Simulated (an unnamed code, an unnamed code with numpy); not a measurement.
# AlN under biaxial strain, [001] free, part 3 of 3

How do the gap, the valleys and the masses of AlN change in a film strained to its substrate, grown along [001]? The cell was relaxed beforehand at this level; its volume lies 0.5 % under that of the starting entry.

unnamed code; DFT r2SCAN, scalar-relativistic, plane waves, PAW; PAW set soft_1.

So far, gap on the ground-state mesh (eV): step 2 (tight relaxation) 4.87; step 10 (band edges, strain -1 %) 5.09; step 12 (band edges, strain +1 %) 4.66; step 14 (band edges, strain -1.5 %) 5.19; step 16 (band edges, strain +1.5 %) 4.55.

The database entry behind the starting cell differs from later determinations by our own check (inner coordinate u about 0.002 short), so it need not match the best structure at ambient conditions.

**18. Band edges, strain -2 %**

input.yaml

```yaml
crystal:
  lattice:
    - [3.0444659537, 0.0, 0.0]
    - [-1.5222329769, 2.6365848568, 0.0]
    - [0.0, 0.0, 5.0297872278]
  atoms:
    - { symbol: Al, position: [0.3333333333, 0.6666666667, 0.0018438291] }
    - { symbol: Al, position: [0.6666666667, 0.3333333333, 0.5018438291] }
    - { symbol: "N", position: [0.3333333333, 0.6666666667, 0.3781561709] }
    - { symbol: "N", position: [0.6666666667, 0.3333333333, 0.8781561709] }
kpoints:
  mp_grid: { grid: [6, 6, 4] }
hamiltonian:
  xc: r2scan
  pseudopotentials: { kind: paw, paw: { folder: soft_1 } }
scf:
  occupations: { method: gaussian, width: 0.01 }
  n_extra_bands: 10
output:
  eigenvalues: true
  eigenstates:
    kpoints:
      - [0.0, 0.0, 0.0]
      - [0.003876334, -0.001938167, 0.0]
      - [0.0, 0.003357004, 0.0]
      - [0.0, 0.0, 0.006404124]
      - [0.002740982, 0.001003269, 0.0]
      - [0.002740982, -0.003744252, 0.0]
      - [0.002740982, -0.001370491, 0.0045284]
      - [0.002740982, -0.001370491, -0.0045284]
      [... 98 more points cut here ...]
basis:
  ecutwfc: 600.0
checkpoint:
  read: start.run
  write: ck
  compress: false
  write_wavefunctions: false
  write_every: 100000
```

The run is started by

```console
> dft run input.yaml --threads 4 --pin off --max-ram 9216MiB --backend cpu --events-out ev --progress --plain --runs-dir out
```

Numbers of over 12 decimals in the logs are rounded to 6 here.

The program printed:

```text
[...]
Crystal: 4 atoms, lattice volume = 40.374 Å³
Basis set: ecut = 600 eV, 1317 PW (Γ), exchange–correlation on 100×100×180 points (64 copies of the dense FFT grid, shifted against one another)
Bands: 18, of which v1, the nominal top of the filled ones, is band 8 counted from 1 (7 counted from 0)
Symmetry: 12 space group operations
[...]
k-points: 21 of 144 (time reversal used)
[...]
--- Band table (eV; the first three rows and the last of 21) ---
  k-point 0: bands = [... 4 lower, 6.5164, 7.0414, 7.0990, 7.0990, 12.3420, 15.3351, 18.8853, 19.8292, ... 6 higher]
  k-point 1: bands = [... 4 lower, 6.5979, 6.5979, 7.0098, 7.0098, 13.3409, 15.3854, 18.5642, 19.7931, ... 6 higher]
  k-point 2: bands = [... 4 lower, 6.8000, 6.8000, 6.8000, 6.8000, 14.8347, 14.8347, 18.6700, 18.6700, ... 6 higher]
  k-point 20: bands = [... 4 lower, 3.2157, 3.2157, 6.2851, 6.2851, 15.3141, 15.3141, 15.9330, 15.9330, ... 6 higher]
[key lines of the parts left out:]
SCF converged after 2 iterations
Free energy (F): -1856.921664 eV
Fermi energy:    9.720533 eV
```

The job ended after 8 s (4 threads of Intel Xeon at 2.50GHz (Skylake/Cascade Lake), shared host; peak memory 0.43 GiB; 28 s of CPU time).

Principal masses from central differences at 0.008 and 0.03 1/Å; none where several bands meet, where no mass tensor could be fitted or where the gap at the point is too small for a parabola. Band extrema:

```csv
band,point,k1,k2,k3,valleys in the zone,degeneracy,E - E_VBM (eV),direct gap there (eV),m1 (m_e),m2 (m_e),m3 (m_e),DOS mass of one valley (m_e),conductivity mass (m_e),non-parabolicity (1/eV)
conduction,Γ,0,0,0,1,1,5.243,5.243,0.288,0.329,0.329,0.315,0.314,-
valence,Γ,0,0,0,1,2,0,5.243,-,-,-,-,-,-
```

The gap is 5.243 eV, +371 meV against the first member of the series.

**19. Cell, strain +2 %**

The cell differs from the one that the last finished run ended in (a 3.044 → 3.169 Å, b 3.044 → 3.169 Å, c 5.030 → 4.920 Å).

input.yaml

```yaml
crystal:
  lattice:
    - [3.1687298702, 0.0, 0.0]
    - [-1.5843649351, 2.7442005653, 0.0]
    - [0.0, 0.0, 4.9201057021]
  atoms:
    - { symbol: Al, position: [0.3333333333, 0.6666666667, -0.0008294991] }
    - { symbol: Al, position: [0.6666666667, 0.3333333333, 0.4991705009] }
    - { symbol: "N", position: [0.3333333333, 0.6666666667, 0.3808294991] }
    - { symbol: "N", position: [0.6666666667, 0.3333333333, 0.8808294991] }
kpoints:
  mp_grid: { grid: [6, 6, 4] }
hamiltonian:
  xc: r2scan
  pseudopotentials: { kind: paw, paw: { folder: soft_1 } }
scf:
  occupations: { method: gaussian, width: 0.02 }
output:
  forces: true
  stress: true
  eigenvalues: true
basis:
  ecutwfc: 600.0
relax:
  adjacent_minimum: "off"
  f_tol: 0.001
  max_steps: 60
```

The program printed:

```text
[...]
Crystal: 4 atoms, lattice volume = 42.783 Å³
Basis set: ecut = 600 eV, 1435 PW (Γ), exchange–correlation on 108×108×160 points (64 copies of the dense FFT grid, shifted against one another)
Bands: 12, of which v1, the nominal top of the filled ones, is band 8 counted from 1 (7 counted from 0)
Symmetry: 12 space group operations
[...]
--- Relaxed structure (5 steps of the walk, 5 accepted, 0 SCFs on fresh bases) ---
  F+E_penalty+E_count = -1856.92652787 eV   max|allowed force component| = 3.264e-4 eV/Å
  atoms:
    - { symbol: Al, position: [0.333333, 0.666667, -0.00356339] }
    - { symbol: Al, position: [0.666667, 0.333333, 0.496437] }
    - { symbol: N, position: [0.333333, 0.666667, 0.383563] }
    - { symbol: N, position: [0.666667, 0.333333, 0.883563] }
[key lines of the parts left out:]
SCF converged after 2 iterations
Free energy (F): -1856.926528 eV
Fermi energy:    9.043420 eV
P = ⅓ Tr σ = -6.0013 GPa (-60.013 kbar)
```

It took 12 s on 4 threads; peak memory 0.48 GiB; 37 s of CPU time.

With a free strain of -1.16 %, built into this cell, the stress on the free axis is gone.

**20. Band edges, strain +2 %**

input.yaml

```yaml
crystal:
  lattice:
    - [3.1687298702, 0.0, 0.0]
    - [-1.5843649351, 2.7442005653, 0.0]
    - [0.0, 0.0, 4.9201057021]
  atoms:
    - { symbol: Al, position: [0.3333333333, 0.6666666667, -0.0035633893] }
    - { symbol: Al, position: [0.6666666667, 0.3333333333, 0.4964366107] }
    - { symbol: "N", position: [0.3333333333, 0.6666666667, 0.3835633893] }
    - { symbol: "N", position: [0.6666666667, 0.3333333333, 0.8835633893] }
kpoints:
  mp_grid: { grid: [6, 6, 4] }
hamiltonian:
  xc: r2scan
  pseudopotentials: { kind: paw, paw: { folder: soft_1 } }
scf:
  occupations: { method: gaussian, width: 0.01 }
  n_extra_bands: 10
output:
  eigenvalues: true
  eigenstates:
    kpoints:
      - [0.0, 0.0, 0.0]
      - [0.004034552, -0.002017276, 0.0]
      - [0.0, 0.003494025, 0.0]
      - [0.0, 0.0, 0.006264473]
      - [0.002852859, 0.001044219, 0.0]
      - [0.002852859, -0.003897078, 0.0]
      - [0.002852859, -0.00142643, 0.004429651]
      - [0.002852859, -0.00142643, -0.004429651]
      [... 98 more points cut here ...]
basis:
  ecutwfc: 600.0
checkpoint:
  read: start.run
  write: ck
  compress: false
  write_wavefunctions: false
  write_every: 100000
```

The program printed:

```text
[...]
Crystal: 4 atoms, lattice volume = 42.783 Å³
Basis set: ecut = 600 eV, 1435 PW (Γ), exchange–correlation on 108×108×160 points (64 copies of the dense FFT grid, shifted against one another)
Bands: 18, of which v1, the nominal top of the filled ones, is band 8 counted from 1 (7 counted from 0)
Symmetry: 12 space group operations
[...]
k-points: 21 of 144 (time reversal used)
[...]
--- Band table (eV; the first three rows and the last of 21) ---
  k-point 0: bands = [... 4 lower, 5.6059, 6.3558, 6.3558, 6.8199, 11.2670, 13.6269, 18.1657, 18.1657, ... 6 higher]
  k-point 1: bands = [... 4 lower, 5.7098, 5.7098, 6.2401, 6.2401, 12.2292, 13.7748, 17.8327, 18.1141, ... 6 higher]
  k-point 2: bands = [... 4 lower, 5.9690, 5.9690, 5.9690, 5.9690, 13.5203, 13.5203, 17.8586, 17.8586, ... 6 higher]
  k-point 20: bands = [... 4 lower, 2.8195, 2.8195, 5.9742, 5.9742, 14.8381, 14.8381, 15.2309, 15.2309, ... 6 higher]
[key lines of the parts left out:]
SCF converged after 2 iterations
Free energy (F): -1856.926528 eV
Fermi energy:    9.043426 eV
```

The job ended after 7.6 s (4 threads; peak memory 0.43 GiB).

Principal masses from central differences at 0.008 and 0.03 1/Å; none where several bands meet, where no mass tensor could be fitted or where the gap at the point is too small for a parabola. Band extrema:

```csv
band,point,k1,k2,k3,valleys in the zone,degeneracy,E - E_VBM (eV),direct gap there (eV),m1 (m_e),m2 (m_e),m3 (m_e),DOS mass of one valley (m_e),conductivity mass (m_e),non-parabolicity (1/eV)
conduction,Γ,0,0,0,1,1,4.447,4.447,0.292,0.292,0.301,0.295,0.295,-
valence,Γ,0,0,0,1,1,0,4.447,0.254,3.3,3.3,1.4,0.66,-
```

The gap is 4.447 eV, -425 meV against the first member of the series.

**21. The series**

This step: DFT r2SCAN, scalar-relativistic, plane waves, PAW; PAW set soft_1 (unnamed code with numpy post-processing).

In-plane strain imposed, axis 001 free. Series, by row:

```csv
imposed strain,strain of the first free axis,strain of the second free axis,pressure (GPa),volume (Å³/atom),gap (eV),VBM,CBM,electron conductivity mass (m_e),hole conductivity mass (m_e),next valence level below the top (eV),next conduction valley above the bottom (eV)
-0.02,0.01047,-,7.07,10.09,5.243,Γ,Γ,0.314,2.81,0.0576,-
-0.015,0.0079,-,5.2,10.17,5.194,Γ,Γ,0.311,-,0.0178,-
-0.01,0.00533,-,3.4,10.25,5.087,Γ,Γ,0.307,0.702,0.0901,-
-0.005,0.00271,-,1.66,10.32,4.98,Γ,Γ,0.307,0.688,-,-
0,0,-,0,10.4,4.872,Γ,Γ,0.305,0.68,-,0.7553
0.005,-0.00278,-,-1.6,10.48,4.765,Γ,Γ,0.302,0.674,-,-
0.01,-0.00559,-,-3.14,10.55,4.658,Γ,Γ,0.3,0.669,-,-
0.015,-0.00854,-,-4.6,10.62,4.552,Γ,Γ,0.297,0.665,-,-
0.02,-0.01157,-,-6,10.7,4.447,Γ,Γ,0.295,0.66,-,-
```

**22. Outcome**

| Property | Result |
| --- | --- |
| strain -2 % | gap 5.243 eV, electron conductivity mass 0.314 mₑ |
| strain -1.5 % | gap 5.194 eV, electron conductivity mass 0.311 mₑ |
| strain -1 % | gap 5.087 eV, electron conductivity mass 0.307 mₑ |
| strain -0.5 % | gap 4.980 eV, electron conductivity mass 0.307 mₑ |
| strain +0 % | gap 4.872 eV, electron conductivity mass 0.305 mₑ |
| strain +0.5 % | gap 4.765 eV, electron conductivity mass 0.302 mₑ |
| strain +1 % | gap 4.658 eV, electron conductivity mass 0.3 mₑ |
| strain +1.5 % | gap 4.552 eV, electron conductivity mass 0.297 mₑ |
| strain +2 % | gap 4.447 eV, electron conductivity mass 0.295 mₑ |

Under compression the gap changes by +191 meV for each per cent of compression (line through 5 points, worst residual 24 meV). Under tension the gap changes by -213 meV for each per cent of tension (line through 5 points, worst residual 1 meV). At small strain the free axis responds with -0.55 times the imposed strain, which is −2C13/C33 for this axis. The structure type is kept, and no dislocations or phase changes relieve the strain. Valleys keep the names that they have in the unstrained crystal. Masses in the series are curvatures where the edge is a single band and thermal averages where it is degenerate or crowded, so they are not all alike in kind. Semilocal functionals usually give gaps that are too small, and light masses that are too light along with them. The PAW files were made for PBE, whichever functional acts on the valence electrons.

[Launcher and loader lines and one remark on files are left out of these logs.]

[Logs are printed without paths, hosts, clocks, repeated set-up lines and the standing remarks that a program may print on its own settings, such as how far it seeks lower states.]

[Hosts, paths, dates, database ids (printed as entryN), source tags and the programs' standing remarks are cut or masked in the printed files.]
